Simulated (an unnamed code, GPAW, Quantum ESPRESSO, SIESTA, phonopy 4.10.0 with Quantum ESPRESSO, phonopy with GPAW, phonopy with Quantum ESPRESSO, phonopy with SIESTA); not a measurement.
## ZrO2 (Cubic zirconia): zone-centre modes from displaced atoms

Wanted: relaxed cell and Γ modes of ZrO2 (Cubic zirconia), from more than one program.

Method: DFT PBE, plane waves, GBRV ultrasoft pseudopotentials (first level), in Quantum ESPRESSO 7.5.

The database entry behind the starting cell differs from later determinations by our own check (about 0.5 % short), so it need not match the best structure at ambient conditions.

## 1. The structure

Symmetry: Fm-3m, No. 225, cubic system. The conventional cell has a = 5.070 Å, b = 5.070 Å, c = 5.070 Å, α = 90.00°, β = 90.00°, γ = 90.00°. Zr has 8 O at 2.20 Å nearest. Nearest to O lie 4 Zr at 2.20 Å. Farther neighbours and most contacts between anions are not listed.

## 2. A probe with smearing

A cheap run with smearing and empty bands tells whether the crystal has a gap, which sets the smearing width and the k meshes later on.

This step: DFT PBE, scalar-relativistic, plane waves, PAW; PAW set soft_1 (unnamed code).

Contents of input.yaml:

```yaml
crystal:
  lattice:
    - [-2.535, 0.0, 2.535]
    - [0.0, 2.535, 2.535]
    - [-2.535, 2.535, 0.0]
  atoms:
    - { symbol: Zr, position: [0.0, 0.0, 0.0] }
    - { symbol: O, position: [0.75, 0.75, 0.75] }
    - { symbol: O, position: [0.25, 0.25, 0.25] }
kpoints:
  mp_grid: { grid: [6, 6, 6] }
hamiltonian:
  xc: pbe
  pseudopotentials: { kind: paw, paw: { folder: soft_1 } }
scf:
  occupations: { method: gaussian, width: 0.1 }
output:
  forces: true
  stress: true
  eigenvalues: true
```

Started as:

```
$ dft run input.yaml --threads 2 --pin off --max-ram 5120MiB --backend cpu --events-out ev --progress --plain --runs-dir out
```

Numbers of over 12 decimals in the logs are rounded to 6 here.

What it wrote:

```text
Engine: dft, aarch64-unknown-linux-gnu
Pseudopotentials: kind: paw
Pseudopotential: Zr, paw, valence charge 12, recommended cutoff 420 eV (normal), soft_1/Zr.paw
Pseudopotential: O, paw, valence charge 6, recommended cutoff 420 eV (normal), soft_1/O.paw
Functional definition: PBE
  parameter kappa = 0.804
  parameter beta = 0.066725
  exchange = pbe_x(kappa = kappa, mu = beta*pi^2/3)
  correlation = pbe_c(beta = beta)
Crystal: 3 atoms, lattice volume = 32.581 Å³
Basis set: ecut = 420 eV, 609 PW (Γ), exchange–correlation on 48×48×48 points (8 copies of the dense FFT grid, shifted against one another)
Bands: 16, of which v1, the nominal top of the filled ones, is band 12 counted from 1 (11 counted from 0)
Symmetry: 48 space group operations
Space group: Fm-3m (ITA 225), of the structure as read, at distance tolerance 3.2e-5 Å
k-points: 16 of 216
Non-local potential: Zr, projectors of the file, l = 0: 3, l = 1: 2, l = 2: 2, l = 3: 1
[...]
E_ewald      = -1845.751294
  E_smearing   = -0.000000  (= −TS)
  E_closure    = 0.000000  (closes the sum)
  Σ components = -5323.835838   (vs F -5323.835838, Δ=0.00e0)
--- Forces (eV/Å), atoms counted from 1 ---
  atom   1  Zr     0.00000000     0.00000000    -0.00000000
  atom   2  O     -0.00000000     0.00000000    -0.00000000
  atom   3  O      0.00000000     0.00000000     0.00000000
  max |Σ_I F_I| component: 4.63e-18 eV/Å
--- Stress (GPa, compression-positive) ---
        6.754355      -0.000000      -0.000000
       -0.000000       6.754355      -0.000000
       -0.000000      -0.000000       6.754355
  P = ⅓ Tr σ = 6.7544 GPa (67.544 kbar)
--- Band table (eV; the first three rows and the last of 16) ---
  k-point 0: bands = [... 8 lower, 6.9944, 11.7582, 11.7582, 11.7582, 15.6898, 15.6898, 18.9596, 21.8023]
  k-point 1: bands = [... 8 lower, 7.7208, 11.1552, 11.3070, 11.3070, 16.1419, 16.1419, 19.5614, 21.1292]
  k-point 2: bands = [... 8 lower, 9.1103, 10.2120, 10.7583, 10.7583, 16.4663, 16.4663, 18.6925, 20.9509]
  k-point 15: bands = [... 8 lower, 9.5015, 10.3167, 10.8617, 12.1441, 16.5666, 17.0441, 18.4184, 19.0752]
[key lines of the parts left out:]
SCF converged after 6 iterations
Free energy (F): -5323.835838 eV
Fermi energy:    13.992620 eV
```

Run time: 0.83 s. Hardware: 2 threads of Arm Neoverse V2, shared host; peak memory 0.26 GiB; 1.1 s of CPU time.

Worked out from the results:

```
pressure          : 6.754 GPa
gap on the k-mesh : 3.396 eV
volume per atom   : 10.86 Å³
```

A gap of 3.4 eV opens on this mesh, so the crystal is taken as an insulator; the start stands at 6.8 GPa.

## 3. The level's own cell, Quantum ESPRESSO PBE

A level has its own equilibrium cell, which is sought here; levels that aren't relaxed below take the first one's cell. Plane waves with GBRV ultrasoft potentials: the basis doesn't move with the atoms and converges with the cutoff.

This step: DFT PBE, plane waves, GBRV ultrasoft pseudopotentials (Quantum ESPRESSO 7.5).

Contents of relax.py:

```python
import os
import numpy as np
from ase.io import read, write
from ase.calculators.espresso import Espresso, EspressoProfile
from ase.constraints import FixSymmetry
from ase.optimize import BFGS
from ase.filters import FrechetCellFilter

def calculator(label):
    return Espresso(profile=EspressoProfile(command='mpirun -n 2 pw.x -nk 2', pseudo_dir=os.path.abspath('pseudo')), directory=label,
                    pseudopotentials={'Zr': 'Zr.upf', 'O': 'O.upf'}, kpts=(6, 6, 6),
                    input_data=dict(ecutwfc=61.0, ecutrho=366.0, occupations='smearing', smearing='gaussian', degauss=0.002, conv_thr=1e-10,
                                    mixing_beta=0.7, electron_maxstep=200, tprnfor=True, tstress=True))

atoms = read('POSCAR')
atoms.set_constraint(FixSymmetry(atoms, symprec=1e-3))
atoms.calc = calculator('relax')
opt = BFGS(FrechetCellFilter(atoms), trajectory='relax.traj')
if not opt.run(fmax=0.002, steps=80):
    raise RuntimeError('relaxation not converged')
print('cell', atoms.cell.cellpar().round(4), 'volume per atom', round(atoms.get_volume() / len(atoms), 4))
```

Contents of POSCAR:

```
Zr O 
 1.0000000000000000
    -2.5350000000000001    0.0000000000000000    2.5350000000000001
     0.0000000000000000    2.5350000000000001    2.5350000000000001
    -2.5350000000000001    2.5350000000000001    0.0000000000000000
 Zr  O  
   1   2
Direct
 -0.0000000000000000  0.0000000000000000 -0.0000000000000000
  0.7500000000000000  0.7500000000000000  0.7500000000000000
  0.2500000000000000  0.2500000000000000  0.2500000000000000
```

Started as:

```
$ python relax.py
```

What it wrote:

```text
[clock times left out]
Step          Energy          fmax
BFGS:    0    -2234.086079        0.464232
BFGS:    1    -2234.094249        0.349156
BFGS:    2    -2234.105296        0.009679
BFGS:    3    -2234.105304        0.000195
cell [ 3.6178  3.6178  3.6178 60.     60.     60.    ] volume per atom 11.1612
```

Step by step:

| step | energy less that of the first step (eV) | volume (Å³) |
| --- | --- | --- |
| 1 | 0.0000 | 32.58 |
| 2 | -0.0082 | 32.80 |
| 3 | -0.0192 | 33.46 |
| 4 | -0.0192 | 33.48 |

| conventional cell, symmetrised | before | after | change |
| --- | --- | --- | --- |
| a (Å) | 5.070 | 5.116 | +0.9 % |
| b (Å) | 5.070 | 5.116 | +0.9 % |
| c (Å) | 5.070 | 5.116 | +0.9 % |
| volume (Å³/atom) | 10.86 | 11.16 | +2.8 % |

Final coordinates:

```
CELL_PARAMETERS angstrom
-2.55820 0.00000 2.55820
0.00000 2.55820 2.55820
-2.55820 2.55820 0.00000
ATOMIC_POSITIONS crystal
Zr 0.00000 0.00000 0.00000
O 0.75000 0.75000 0.75000
O 0.25000 0.25000 0.25000
```

Numbers from this step:

```yaml
volume_per_atom: 11.16 Å³
```

The cutoff is raised for this step, since the stress converges more slowly than the forces and a low one would shrink the cell.

## 4. Displaced cells, Quantum ESPRESSO PBE (own cell)

At the zone centre all cells move alike, so single atoms of the unit cell are moved, by 0.02 Å along the few directions that symmetry leaves unlike.

Contents of forces.py:

```python
import os
import numpy as np
from ase.io import read, write
from ase.calculators.espresso import Espresso, EspressoProfile
from glob import glob

def calculator(label):
    return Espresso(profile=EspressoProfile(command='mpirun -n 2 pw.x -nk 2', pseudo_dir=os.path.abspath('pseudo')), directory=label,
                    pseudopotentials={'Zr': 'Zr.upf', 'O': 'O.upf'}, kpts=(6, 6, 6),
                    input_data=dict(ecutwfc=45.0, ecutrho=270.0, occupations='smearing', smearing='gaussian', degauss=0.002, conv_thr=1e-10,
                                    mixing_beta=0.7, electron_maxstep=200, tprnfor=True, tstress=False))

forces = []
for name in sorted(glob('POSCAR-*')):
    atoms = read(name, format='vasp')
    atoms.calc = calculator(name.replace('POSCAR', 'disp'))
    forces.append(atoms.get_forces())
    print(name, 'energy', round(atoms.get_potential_energy(), 6), 'eV  largest force', round(float(abs(forces[-1]).max()), 5), 'eV/A', flush=True)
np.save('forces.npy', np.array(forces))
```

Contents of POSCAR:

```
Zr O 
 1.0000000000000000
    -2.5581973000000002    0.0000000000000000    2.5581973000000002
     0.0000000000000000    2.5581972999999998    2.5581973000000002
    -2.5581973000000002    2.5581972999999998    0.0000000000000000
 Zr  O  
   1   2
Direct
 -0.0000000000000000  0.0000000000000000  0.0000000000000000
  0.7500000000000000  0.7500000000000000  0.7500000000000000
  0.2500000000000000  0.2500000000000000  0.2500000000000000
```

Contents of displace.py:

```python
import phonopy
from phonopy.interface.calculator import read_crystal_structure, write_supercells_with_displacements

cell, info = read_crystal_structure('POSCAR', interface_mode='vasp')
ph = phonopy.Phonopy(cell, supercell_matrix=[1, 1, 1], primitive_matrix='P')
ph.generate_displacements(distance=0.02)
write_supercells_with_displacements('vasp', ph.supercell, ph.supercells_with_displacements)
ph.save('phonopy_disp.yaml')
print(len(ph.supercells_with_displacements), 'displaced supercells of', len(ph.supercell), 'atoms')
```

Started as:

```
$ python displace.py
$ python forces.py
```

What it wrote:

```text
POSCAR-001 energy -2234.08557 eV  largest force 0.05922 eV/A
POSCAR-002 energy -2234.084418 eV  largest force 0.14053 eV/A
```

The largest force components lie between 0.059 and 0.14 eV/Å. The forces are taken at 45 Ry, well under the cutoff of the relaxation, so they carry a larger basis error.

## 5. Force constants by phonopy, Quantum ESPRESSO PBE (own cell)

Forces over shifts give the constants, symmetry fills in the rest, and the drift of the forces is removed so that the acoustic modes vanish at Γ.

Contents of phonons.py:

```python
import numpy as np
import phonopy

ph = phonopy.load('phonopy_disp.yaml', produce_fc=False, is_nac=False)
f = np.load('forces.npy')
ph.forces = f - f.mean(axis=1, keepdims=True)
ph.produce_force_constants()
ph.symmetrize_force_constants()
ph.run_qpoints([[0, 0, 0]])
print('THz', np.round(ph.qpoints.frequencies[0], 3))
ph.set_irreps([0, 0, 0], degeneracy_tolerance=0.05)
ph.show_irreps()
```

Started as:

```
$ python phonons.py
```

What it wrote:

```text
THz [-0.     0.     0.     6.57   6.57   6.57  16.483 16.483 16.483]

-------------------------------
  Irreducible representations
-------------------------------
q-point: [0. 0. 0.]
Point group: m-3m
Point group at q-point: m-3m

Original rotation matrices:

     1         2         3         4         5         6
 --------  --------  --------  --------  --------  --------
  1  0  0  -1  0  0   1  1  1  -1 -1 -1   0  1  0   0 -1  0
  0  1  0   0 -1  0   0  0 -1   0  0  1   1  0  0  -1  0  0
  0  0  1   0  0 -1  -1  0  0   1  0  0  -1 -1 -1   1  1  1

     7         8         9        10        11        12
 --------  --------  --------  --------  --------  --------
  0  0 -1   0  0  1   0  0  1   0  0 -1  -1  0  0   1  0  0
  1  1  1  -1 -1 -1  -1 -1 -1   1  1  1   0 -1  0   0  1  0
  0 -1  0   0  1  0   1  0  0  -1  0  0   1  1  1  -1 -1 -1

    13        14        15        16        17        18
 --------  --------  --------  --------  --------  --------
 -1 -1 -1   1  1  1   0 -1  0   0  1  0   0  0  1   0  0 -1
  0  0  1   0  0 -1  -1  0  0   1  0  0   0  1  0   0 -1  0
  0  1  0   0 -1  0   0  0 -1   0  0  1  -1 -1 -1   1  1  1

    19        20        21        22        23        24
 --------  --------  --------  --------  --------  --------
 -1  0  0   1  0  0  -1 -1 -1   1  1  1   0 -1  0   0  1  0
  0  0 -1   0  0  1   1  0  0  -1  0  0   1  1  1  -1 -1 -1
  0 -1  0   0  1  0   0  0  1   0  0 -1  -1  0  0   1  0  0

    25        26        27        28        29        30
 --------  --------  --------  --------  --------  --------
  1  0  0  -1  0  0   1  1  1  -1 -1 -1   0  1  0   0 -1  0
 -1 -1 -1   1  1  1   0 -1  0   0  1  0   0  0  1   0  0 -1
  0  1  0   0 -1  0   0  0 -1   0  0  1   1  0  0  -1  0  0

    31        32        33        34        35        36
 --------  --------  --------  --------  --------  --------
  0  0 -1   0  0  1  -1 -1 -1   1  1  1   0 -1  0   0  1  0
[...]
37        38        39        40        41        42
 --------  --------  --------  --------  --------  --------
[...]
43        44        45        46        47        48
 --------  --------  --------  --------  --------  --------
[...]
Transformation matrix:

-0.500  0.000 -0.500
 0.000  0.500  0.500
 0.500  0.500  0.000

Rotation matrices after transformation matrix:

     E         i        C4        S4       C4^2       sgh
 --------  --------  --------  --------  --------  --------
[...]
C4        S4       C4^2       sgh       C2        sgd
 --------  --------  --------  --------  --------  --------
[...]
C4^2       sgh       C2        sgd       C3        S6
 --------  --------  --------  --------  --------  --------
[...]
C2        sgd       C3        S6        C4        S4
 --------  --------  --------  --------  --------  --------
[...]
C3        S6        C2        sgd       C3        S6
 --------  --------  --------  --------  --------  --------
[...]
C4        S4        C3        S6        C4        S4
 --------  --------  --------  --------  --------  --------
[...]
0  1  0   0 -1  0   0  0  1   0  0 -1   0  0  1   0  0 -1
  1  0  0  -1  0  0   1  0  0  -1  0  0   0 -1  0   0  1  0

    C3        S6        C2        sgd       C3        S6
 --------  --------  --------  --------  --------  --------
  0 -1  0   0  1  0  -1  0  0   1  0  0   0 -1  0   0  1  0
  0  0  1   0  0 -1   0  0  1   0  0 -1   0  0 -1   0  0  1
 -1  0  0   1  0  0   0  1  0   0 -1  0   1  0  0  -1  0  0

    C2        sgd       C3        S6        C4        S4
 --------  --------  --------  --------  --------  --------
 -1  0  0   1  0  0   0  1  0   0 -1  0   1  0  0  -1  0  0
  0  0 -1   0  0  1   0  0 -1   0  0  1   0  0 -1   0  0  1
  0 -1  0   0  1  0  -1  0  0   1  0  0   0  1  0   0 -1  0

Character table:

  1 (  -0.000): T1u
    ( 3,   0.0) ( 3, 180.0) ( 1,   0.0) ( 1, 180.0) ( 1, 180.0) ( 1,   0.0)
    ( 1,   0.0) ( 1, 180.0) ( 1, 180.0) ( 1,   0.0) ( 1, 180.0) ( 1,   0.0)
    ( 1, 180.0) ( 1,   0.0) ( 1, 180.0) ( 1,   0.0) ( 0,   0.0) ( 0,   0.0)
    ( 1, 180.0) ( 1,   0.0) ( 0,   0.0) ( 0,   0.0) ( 1,   0.0) ( 1, 180.0)
    ( 0,   0.0) ( 0,   0.0) ( 1, 180.0) ( 1,   0.0) ( 0,   0.0) ( 0,   0.0)
    ( 1,   0.0) ( 1, 180.0) ( 0,   0.0) ( 0,   0.0) ( 1,   0.0) ( 1, 180.0)
    ( 0,   0.0) ( 0,   0.0) ( 1, 180.0) ( 1,   0.0) ( 0,   0.0) ( 0,   0.0)
    ( 1, 180.0) ( 1,   0.0) ( 0,   0.0) ( 0,   0.0) ( 1,   0.0) ( 1, 180.0)

  4 (   6.570): T1u
    ( 3,   0.0) ( 3, 180.0) ( 1,   0.0) ( 1, 180.0) ( 1, 180.0) ( 1,   0.0)
    ( 1,   0.0) ( 1, 180.0) ( 1, 180.0) ( 1,   0.0) ( 1, 180.0) ( 1,   0.0)
    ( 1, 180.0) ( 1,   0.0) ( 1, 180.0) ( 1,   0.0) ( 0,   0.0) ( 0,   0.0)
    ( 1, 180.0) ( 1,   0.0) ( 0,   0.0) ( 0,   0.0) ( 1,   0.0) ( 1, 180.0)
    ( 0,   0.0) ( 0,   0.0) ( 1, 180.0) ( 1,   0.0) ( 0,   0.0) ( 0,   0.0)
    ( 1,   0.0) ( 1, 180.0) ( 0,   0.0) ( 0,   0.0) ( 1,   0.0) ( 1, 180.0)
    ( 0,   0.0) ( 0,   0.0) ( 1, 180.0) ( 1,   0.0) ( 0,   0.0) ( 0,   0.0)
    ( 1, 180.0) ( 1,   0.0) ( 0,   0.0) ( 0,   0.0) ( 1,   0.0) ( 1, 180.0)

  7 (  16.483): T2g
    ( 3,   0.0) ( 3,   0.0) ( 1, 180.0) ( 1, 180.0) ( 1, 180.0) ( 1, 180.0)
    ( 1, 180.0) ( 1, 180.0) ( 1, 180.0) ( 1, 180.0) ( 1,   0.0) ( 1,   0.0)
    ( 1, 180.0) ( 1, 180.0) ( 1,   0.0) ( 1,   0.0) ( 0,   0.0) ( 0,   0.0)
    ( 1,   0.0) ( 1,   0.0) ( 0,   0.0) ( 0,   0.0) ( 1, 180.0) ( 1, 180.0)
    ( 0,   0.0) ( 0,   0.0) ( 1,   0.0) ( 1,   0.0) ( 0,   0.0) ( 0,   0.0)
    ( 1, 180.0) ( 1, 180.0) ( 0,   0.0) ( 0,   0.0) ( 1, 180.0) ( 1, 180.0)
    ( 0,   0.0) ( 0,   0.0) ( 1,   0.0) ( 1,   0.0) ( 0,   0.0) ( 0,   0.0)
    ( 1,   0.0) ( 1,   0.0) ( 0,   0.0) ( 0,   0.0) ( 1, 180.0) ( 1, 180.0)
```

Worked out from the results:

| Item | Value |
| --- | --- |
| highest optical zone-centre mode (no LO-TO term) | 549.8 cm⁻¹ |
| lowest optical zone-centre mode | 219.2 cm⁻¹ |

No LO-TO term; unit eigenvectors of the mass-weighted matrix. Modes at Γ, with each element's share of the kinetic energy:

| mode | frequency (cm⁻¹) | symmetry | Zr % | O % |
| --- | --- | --- | --- | --- |
| 1 | 0.0 | T1u | 74 | 26 |
| 2 | 0.0 | T1u | 74 | 26 |
| 3 | 0.0 | T1u | 74 | 26 |
| 4 | 219.2 | T1u | 26 | 74 |
| 5 | 219.2 | T1u | 26 | 74 |
| 6 | 219.2 | T1u | 26 | 74 |
| 7 | 549.8 | T2g | 0 | 100 |
| 8 | 549.8 | T2g | 0 | 100 |
| 9 | 549.8 | T2g | 0 | 100 |

Displacements in mode 6 (219.2 cm⁻¹), the largest set to 1:
```
Zr1  0.00 -0.10 -0.35
O2   0.00  0.27  1.00
O3   0.00  0.27  1.00
```

Displacements in mode 7 (549.8 cm⁻¹), the largest set to 1:
```
Zr1  0.00  0.00  0.00
O2   1.00  0.24  0.08
O3  -1.00 -0.24 -0.08
```

The lowest optical mode at Γ lies at 219 cm⁻¹.

## 6. Displaced cells, GPAW PBE

Plane waves don't move with the atoms and converge with the cutoff; the PAW setups add fixed atomic parts.

This step: DFT PBE, scalar-relativistic, plane waves, GPAW PAW setups (GPAW 26.7.0).

Contents of forces.py:

```python
import os
import numpy as np
from ase.io import read, write
from gpaw import GPAW, PW, FermiDirac
from glob import glob
from ase.parallel import parprint, world

def calculator(label):
    return GPAW(mode=PW(650), xc='PBE', kpts={'size': (6, 6, 6), 'gamma': True}, occupations=FermiDirac(0.01),
                convergence={'forces': 1e-4, 'density': 1e-7}, maxiter=200, txt=label + '.txt')

forces = []
for name in sorted(glob('POSCAR-*')):
    atoms = read(name, format='vasp')
    atoms.calc = calculator(name.replace('POSCAR', 'disp'))
    forces.append(atoms.get_forces())
    parprint(name, 'energy', round(atoms.get_potential_energy(), 6), 'eV  largest force', round(float(abs(forces[-1]).max()), 5), 'eV/A', flush=True)
if world.rank == 0:
    np.save('forces.npy', np.array(forces))
```

POSCAR is that of step 4.

displace.py is that of step 4.

Started as:

```
$ python displace.py
$ mpirun -n 2 gpaw python forces.py
```

What it wrote:

```text
POSCAR-001 energy -27.937967 eV  largest force 0.05523 eV/A
POSCAR-002 energy -27.936795 eV  largest force 0.13799 eV/A
```

Worked out from the results:

| Item | Value |
| --- | --- |
| net force left over, by displaced cell | 0, 3.00e-5 eV/Å |

The largest force components lie between 0.055 and 0.14 eV/Å.

(Part 1 of 2 ends here.)

[Host names and launcher messages were left out of these logs when they were recorded.]

[Logs are printed without paths, hosts, clocks, repeated set-up lines and the standing remarks that a program may print on its own settings, such as how far it seeks lower states.]

[Hosts, paths, dates, database ids (printed as entryN), source tags and the programs' standing remarks are cut or masked in the printed files.]
